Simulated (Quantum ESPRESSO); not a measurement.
**Angle-resolved view of monolayer HfNCl, strain -3 %**

Aim: the bands that angle-resolved photoemission would see on monolayer HfNCl, strain -3 %, and the vacuum level. Spin–orbit coupling is left out of the bands unless a step names it.

Method: DFT, PBEsol, plane waves, ultrasoft GBRV pseudopotentials, scalar-relativistic, in Quantum ESPRESSO 7.5.

## 1. Starting point

The cell holds 6 atoms: 2 Cl, 2 Hf and 2 N. Cell: a = 3.458 Å, b = 3.458 Å, c = 21.205 Å, α = 90.0°, β = 90.0°, γ = 120.0°. It derives from HfNCl. How the cell was made: sheets cut from a layered crystal; 1 sheet; biaxial strain (%): -3. Regions: L1, 1 atom (1 Cl); L2, 2 atoms (1 N and 1 Hf); L3, 2 atoms (1 Hf and 1 N); rest, 1 atom (1 Cl). Vacuum lies along c.

## 2. Relaxation

Levels and vacuum steps follow bond lengths, so the atoms are relaxed first. A dispersion term is on.

File relax.in:

```
&control
  calculation = 'relax'
  prefix = 'pes'
  outdir = './tmp'
  pseudo_dir = './pp'
  tprnfor = .true.
  nstep = 45
  forc_conv_thr = 0.00117
/
&system
  ibrav = 0
  nat = 6
  ntyp = 3
  ecutwfc = 40.0
  ecutrho = 200.0
  occupations = 'smearing'
  nbnd = 32
  smearing = 'fd'
  degauss = 0.00147
  vdw_corr = 'dft-d3'
  dftd3_version = 4
/
&electrons
  conv_thr = 3.6e-08
  mixing_beta = 0.3
  electron_maxstep = 120
  mixing_mode = 'local-TF'
/
&ions
/
ATOMIC_SPECIES
Cl 35.4500 cl_pbesol_v1.4.uspp.F.UPF
Hf 178.4900 hf_pbesol_v1.uspp.F.UPF
N 14.0070 n_pbesol_v1.2.uspp.F.UPF
CELL_PARAMETERS angstrom
 3.457649290 0.000000000 0.000000000
 -1.728824645 2.994412122 0.000000000
 0.000000000 0.000000000 21.205206775
ATOMIC_POSITIONS crystal
Cl 0.333333333 0.666666667 0.646313281
Hf 0.666666667 0.333333333 0.561207377
N 0.000000000 0.000000000 0.540272788
N 0.666666667 0.333333333 0.459727212
Hf 0.000000000 0.000000000 0.438792623
Cl 0.333333333 0.666666667 0.353686719
K_POINTS automatic
6 6 1 0 0 0
```

Command:

```sh
$ OMP_NUM_THREADS=1 mpirun -n 4 pw.x -nk 4 -in relax.in > relax.out
```

Output:

```text
Program PWSCF v.7.5 starts

     This program is part of the open-source Quantum ESPRESSO suite
     for quantum simulation of materials; please cite
         "P. Giannozzi et al., J. Phys.:Condens. Matter 21 395502 (2009);
         "P. Giannozzi et al., J. Phys.:Condens. Matter 29 465901 (2017);
         "P. Giannozzi et al., J. Chem. Phys. 152 154105 (2020);
          URL
     in publications or presentations arising from this work. More details at

     Parallel version (MPI & OpenMP), running on       4 processor cores
     Number of MPI processes:                 4
     Threads/MPI process:                     1

     MPI processes distributed on     1 nodes
     122708 MiB available memory on the printing compute node when the environment starts

     Current dimensions of program PWSCF are:
     Max number of different atomic species (ntypx) = 10
     Max number of k-points (npk) =  40000
     Max angular momentum in pseudopotentials (lmaxx) =  4
     Message from routine setup:
     using ibrav=0 with symmetry is DISCOURAGED, use correct ibrav instead

     K-points division:     npool     =       4
     Subspace diagonalization in iterative solution of the eigenvalue problem:
     a serial algorithm will be used

     G-vector sticks info
     --------------------
     sticks:   dense  smooth     PW     G-vecs:    dense   smooth      PW
     Sum         583     475    151                70819    50591    8483

     Using Slab Decomposition

     bravais-lattice index     =            0
     lattice parameter (alat)  =       6.5340  a.u.
     unit-cell volume          =    1481.6022 (a.u.)^3
     number of atoms/cell      =            6
     number of atomic types    =            3
     number of electrons       =        48.00
     number of Kohn-Sham states=           32
     kinetic-energy cutoff     =      40.0000  Ry
     charge density cutoff     =     200.0000  Ry
     scf convergence threshold =      3.6E-08
     mixing beta               =       0.3000
     number of iterations used =            8  local-TF  mixing
     energy convergence thresh.=      1.0E-04
     force convergence thresh. =      1.2E-03
     Exchange-correlation= SLA  PW   PSX  PSC
                           (   1   4  10   8   0   0   0)
     nstep                     =           45

     celldm(1)=   6.534010  celldm(2)=   0.000000  celldm(3)=   0.000000
     celldm(4)=   0.000000  celldm(5)=   0.000000  celldm(6)=   0.000000

     crystal axes: (cart. coord. in units of alat)
               a(1) = (   1.000000   0.000000   0.000000 )
               a(2) = (  -0.500000   0.866025   0.000000 )
               a(3) = (   0.000000   0.000000   6.132839 )

     reciprocal axes: (cart. coord. in units 2 pi/alat)
               b(1) = (  1.000000  0.577350 -0.000000 )
               b(2) = (  0.000000  1.154701  0.000000 )
               b(3) = (  0.000000 -0.000000  0.163057 )

     PseudoPot. # 1 for Cl read from file:
     ./pp/cl_pbesol_v1.4.uspp.F.UPF
     Pseudo is Ultrasoft + core correction, Zval =  7.0
     Generated by new atomic code, or converted to UPF format
     Using radial grid of  909 points,  6 beta functions with:
                l(1) =   0
                l(2) =   0
                l(3) =   1
                l(4) =   1
                l(5) =   2
                l(6) =   2
     Q(r) pseudized with  8 coefficients,  rinner =    1.300   1.300   1.300
                                                       1.300   1.300

     PseudoPot. # 2 for Hf read from file:
     ./pp/hf_pbesol_v1.uspp.F.UPF
     Pseudo is Ultrasoft + core correction, Zval = 12.0
     Generated by new atomic code, or converted to UPF format
     Using radial grid of  921 points,  8 beta functions with:
                l(1) =   0
                l(2) =   0
                l(3) =   0
                l(4) =   1
                l(5) =   1
                l(6) =   2
                l(7) =   2
                l(8) =   3
     Q(r) pseudized with  6 coefficients,  rinner =    1.200   1.200   1.200
                                                       1.200   1.200   1.200
                                                       1.200

     PseudoPot. # 3 for N  read from file:
     ./pp/n_pbesol_v1.2.uspp.F.UPF
     Pseudo is Ultrasoft + core correction, Zval =  5.0
     Generated by new atomic code, or converted to UPF format
     Using radial grid of  729 points,  4 beta functions with:
                l(1) =   0
                l(2) =   0
                l(3) =   1
                l(4) =   1
     Q(r) pseudized with  8 coefficients,  rinner =    0.900   0.900   0.900

     atomic species   valence    mass     pseudopotential
     Cl                7.00    35.45000     Cl( 1.00)
     Hf               12.00   178.49000     Hf( 1.00)
     N                 5.00    14.00700     N ( 1.00)

     12 Sym. Ops., with inversion, found ( 6 have fractional translation)

   Cartesian axes

     site n.     atom                  positions (alat units)
         1        Cl     tau(   1) = (  -0.0000000   0.5773503   3.9637354  )
         2        Hf     tau(   2) = (   0.5000000   0.2886751   3.4417945  )
         3        N      tau(   3) = (   0.0000000   0.0000000   3.3134061  )
         4        N      tau(   4) = (   0.5000000   0.2886751   2.8194330  )
         5        Hf     tau(   5) = (   0.0000000   0.0000000   2.6910446  )
         6        Cl     tau(   6) = (  -0.0000000   0.5773503   2.1691037  )

     --------------------------------------------
     DFT-D3 Dispersion Correction (3-body terms):
     --------------------------------------------
       Reference C6 values for interpolation:

         atom   Coordination number   C6
         N          0.000            50.54
         N          0.994            44.25
         N          2.014            39.35
         N          2.990            31.16
         Cl         0.000           184.69
         Cl         0.997           180.80
         Hf         0.000          2882.48
         Hf         1.925          1560.77
         Hf         3.884           841.95

       Values used:

         atom   Coordination number  R0_AB[au]  C6      C8
         Cl         3.063            2.933    180.80   7543.49
         Hf        13.878            4.011    841.95 170130.07
         N          4.143            2.478     31.16    687.49
         N          4.143            2.478     31.16    687.49
         Hf        13.878            4.011    841.95 170130.07
         Cl         3.063            2.933    180.80   7543.49

         Molecular C6 ( Ry / a.u.^6 ) =      9120.54

[...]
Total force =     0.004618     Total SCF correction =     0.000062
     Energy error            =      1.6E-04 Ry
     Gradient error          =      2.3E-03 Ry/Bohr

     number of scf cycles    =   6
     number of bfgs steps    =   5

     energy             old  =    -424.5973163591 Ry
     energy             new  =    -424.5974751798 Ry

     CASE: energy            _new < energy            _old

     new trust radius        =       0.0100447222 bohr
     new conv_thr            =       0.0000000006 Ry

ATOMIC_POSITIONS (crystal)
[...]
Hf               0.0000000000        0.0000000000        0.4370944824
Cl               0.3333333330        0.6666666670        0.3515799270

     XML data file
     NEW-OLD atomic charge density approx. for the potential

     Check: negative core charge=   -0.000017

[...]
per-process dynamical memory:    89.9 Mb

     Self-consistent Calculation

[...]
total energy              =    -424.59750074 Ry
[...]
iteration #  6     ecut=    40.00 Ry     beta= 0.30
     Davidson diagonalization with overlap
     ethr =  2.20E-09,  avg # of iterations =  1.0

[...]
total cpu time spent up to now is      260.7 secs

     total energy              =    -424.59750052 Ry
     estimated scf accuracy    <       0.00000094 Ry

     iteration #  7     ecut=    40.00 Ry     beta= 0.30
     Davidson diagonalization with overlap
     ethr =  1.95E-09,  avg # of iterations =  2.1

     negative rho (up, down):  2.434E-01 0.000E+00

     total cpu time spent up to now is      263.5 secs

     total energy              =    -424.59750057 Ry
     estimated scf accuracy    <       0.00000067 Ry

     iteration #  8     ecut=    40.00 Ry     beta= 0.30
     Davidson diagonalization with overlap
     ethr =  1.39E-09,  avg # of iterations =  1.7

     negative rho (up, down):  2.434E-01 0.000E+00

     total cpu time spent up to now is      266.4 secs

     total energy              =    -424.59750046 Ry
     estimated scf accuracy    <       0.00000025 Ry

     iteration #  9     ecut=    40.00 Ry     beta= 0.30
     Davidson diagonalization with overlap
     ethr =  5.16E-10,  avg # of iterations =  3.0

     negative rho (up, down):  2.434E-01 0.000E+00

     total cpu time spent up to now is      269.4 secs

     total energy              =    -424.59750053 Ry
     estimated scf accuracy    <       0.00000015 Ry

     iteration # 10     ecut=    40.00 Ry     beta= 0.30
     Davidson diagonalization with overlap
     ethr =  3.10E-10,  avg # of iterations =  1.0

     negative rho (up, down):  2.434E-01 0.000E+00

     total cpu time spent up to now is      272.1 secs

     total energy              =    -424.59750050 Ry
     estimated scf accuracy    <       0.00000007 Ry

     iteration # 11     ecut=    40.00 Ry     beta= 0.30
     Davidson diagonalization with overlap
     ethr =  1.47E-10,  avg # of iterations =  2.9

     negative rho (up, down):  2.433E-01 0.000E+00

     total cpu time spent up to now is      274.8 secs

     total energy              =    -424.59750052 Ry
     estimated scf accuracy    <          7.0E-09 Ry

     iteration # 12     ecut=    40.00 Ry     beta= 0.30
     Davidson diagonalization with overlap
     ethr =  1.45E-11,  avg # of iterations =  2.3

     negative rho (up, down):  2.433E-01 0.000E+00

     total cpu time spent up to now is      277.3 secs

     total energy              =    -424.59750052 Ry
     estimated scf accuracy    <          6.4E-10 Ry

     iteration # 13     ecut=    40.00 Ry     beta= 0.30
     Davidson diagonalization with overlap
     ethr =  1.33E-12,  avg # of iterations =  3.7

     negative rho (up, down):  2.433E-01 0.000E+00

     total cpu time spent up to now is      279.3 secs

     End of self-consistent calculation

          k = 0.0000 0.0000 0.0000 (  6381 PWs)   bands (ev):

[...]
k = 0.0000 0.1925 0.0000 (  6369 PWs)   bands (ev):

[...]
k = 0.0000 0.3849 0.0000 (  6314 PWs)   bands (ev):

[...]
k = 0.0000-0.5774 0.0000 (  6314 PWs)   bands (ev):

[...]
k = 0.1667 0.2887 0.0000 (  6339 PWs)   bands (ev):

[...]
k = 0.1667 0.4811 0.0000 (  6320 PWs)   bands (ev):

   -60.3043 -60.2978 -29.4058 -29.3867 -29.1637 -29.0999 -29.0543 -29.0079
   -14.1005 -14.0861 -12.3582 -11.9121  -4.9428  -3.9682  -3.7364  -3.5245
    -3.1868  -3.0265  -2.5718  -2.0432  -1.7332  -1.3266  -0.6224  -0.1385
     3.5524   4.4947   5.4389   5.6445   6.0530   6.3070   6.9407   7.6413

          k = 0.3333 0.5774 0.0000 (  6324 PWs)   bands (ev):

   -60.2991 -60.2991 -29.3730 -29.3730 -29.2573 -29.1509 -29.0412 -29.0412
   -14.0092 -14.0059 -12.0146 -12.0146  -4.3544  -4.3544  -3.5570  -3.5109
    -3.5109  -2.9235  -2.9036  -2.0533  -2.0533  -1.0883  -1.0883   0.0547
     2.8074   3.8226   5.6507   5.6507   6.6167   6.8255   7.6089   7.6089

     the Fermi energy is     1.4319 ev

!    total energy              =    -424.59750052 Ry
     estimated scf accuracy    <          3.7E-10 Ry
     smearing contrib. (-TS)   =       0.00000000 Ry
     internal energy E=F+TS    =    -424.59750052 Ry

     The total energy is F=E-TS. E is the sum of the following terms:
     one-electron contribution =   -2375.89052374 Ry
     hartree contribution      =    1193.78807534 Ry
     xc contribution           =    -180.43563627 Ry
     ewald contribution        =     938.02826758 Ry
     DFT-D3 Dispersion         =      -0.08768344 Ry

     convergence has been achieved in  13 iterations

     negative rho (up, down):  2.433E-01 0.000E+00

     Forces acting on atoms (cartesian axes, Ry/au):

     atom    1 type  1   force =    -0.00000000   -0.00000000   -0.00014817
     atom    2 type  2   force =     0.00000000    0.00000000   -0.00021495
     atom    3 type  3   force =     0.00000000    0.00000000    0.00105589
     atom    4 type  3   force =     0.00000000    0.00000000   -0.00105589
     atom    5 type  2   force =     0.00000000    0.00000000    0.00021495
     atom    6 type  1   force =    -0.00000000    0.00000000    0.00014817

     Total force =     0.001538     Total SCF correction =     0.000030
     Energy error            =      2.5E-05 Ry
     Gradient error          =      1.1E-03 Ry/Bohr

     bfgs converged in   7 scf cycles and   6 bfgs steps
     (criteria: energy <  1.0E-04 Ry, force <  1.2E-03 Ry/Bohr)

     End of BFGS Geometry Optimization

     Final energy             =    -424.5975005225 Ry

     File ./tmp/pes.bfgs deleted, as requested
Begin final coordinates

ATOMIC_POSITIONS (crystal)
Cl               0.3333333330        0.6666666670        0.6484200730
Hf               0.6666666670        0.3333333330        0.5629055176
N                0.0000000000        0.0000000000        0.5401329742
N                0.6666666670        0.3333333330        0.4598670258
Hf               0.0000000000        0.0000000000        0.4370944824
Cl               0.3333333330        0.6666666670        0.3515799270
End final coordinates

     XML data file, charge density, pseudopotentials, collected wavefunctions

     Called by init_run:

     Called by electrons:

     Called by c_bands:

     Called by *egterg:

     Called by h_psi:
                                        0.00s GPU  (     720 calls)

     General routines

     Parallel routines

=------------------------------------------------------------------------------=
   JOB DONE.
=------------------------------------------------------------------------------=
Note: The following floating-point exceptions are signalling: IEEE_UNDERFLOW_FLAG
Note: The following floating-point exceptions are signalling: IEEE_UNDERFLOW_FLAG
Note: The following floating-point exceptions are signalling: IEEE_UNDERFLOW_FLAG
Note: The following floating-point exceptions are signalling: IEEE_UNDERFLOW_FLAG
```

Elapsed: 4.7 min, on 4 MPI ranks of Intel Xeon at 2.70GHz, shared host.

The steps of the relaxation:

```csv
step,energy less that of the first step (eV),largest force (eV/Å)
1,0.0000,0.6490
2,-0.0142,0.2769
3,-0.0205,0.2155
4,-0.0231,0.1812
5,-0.0254,0.1272
6,-0.0276,0.0601
7,-0.0279,0.0271
```

The atoms that moved most (Å):

```
atom     dx     dy      dz  length
 Cl6  0.000  0.000  -0.045   0.045
 Cl1  0.000  0.000   0.045   0.045
 Hf2  0.000  0.000   0.036   0.036
 Hf5  0.000  0.000  -0.036   0.036
```

The relaxed structure:

```xyz
6
Lattice="3.4576 0.0000 0.0000 -1.7288 2.9944 0.0000 0.0000 0.0000 21.2052" Properties=species:S:1:pos:R:3
Cl    0.0000    1.9963   13.7499
Hf    1.7288    0.9981   11.9365
N     0.0000    0.0000   11.4536
N     1.7288    0.9981    9.7516
Hf    0.0000    0.0000    9.2687
Cl    0.0000    1.9963    7.4553
```

A gap read on the k-mesh alone can miss the band edges.

Numbers from this step:

```
free energy       : -5776.9433 eV
Fermi energy      : 1.432 eV
gap on the k-mesh : 2.392 eV
```

The relaxation ends 4.7 meV an atom lower, with a largest force of 0.027 eV/Å.

(Part 1 of 4 ends here.)

[Logs are printed without paths, hosts, clocks, repeated set-up lines and the standing remarks that a program may print on its own settings, such as how far it seeks lower states.]

[Hosts, paths, dates, database ids (printed as entryN), source tags and the programs' standing remarks are cut or masked in the printed files.]

[Maps of the electrostatic potential energy from the unnamed code leave out the sawtooth potential of an applied field or a dipole correction, so their vacuum need not be flat; work functions include it.]
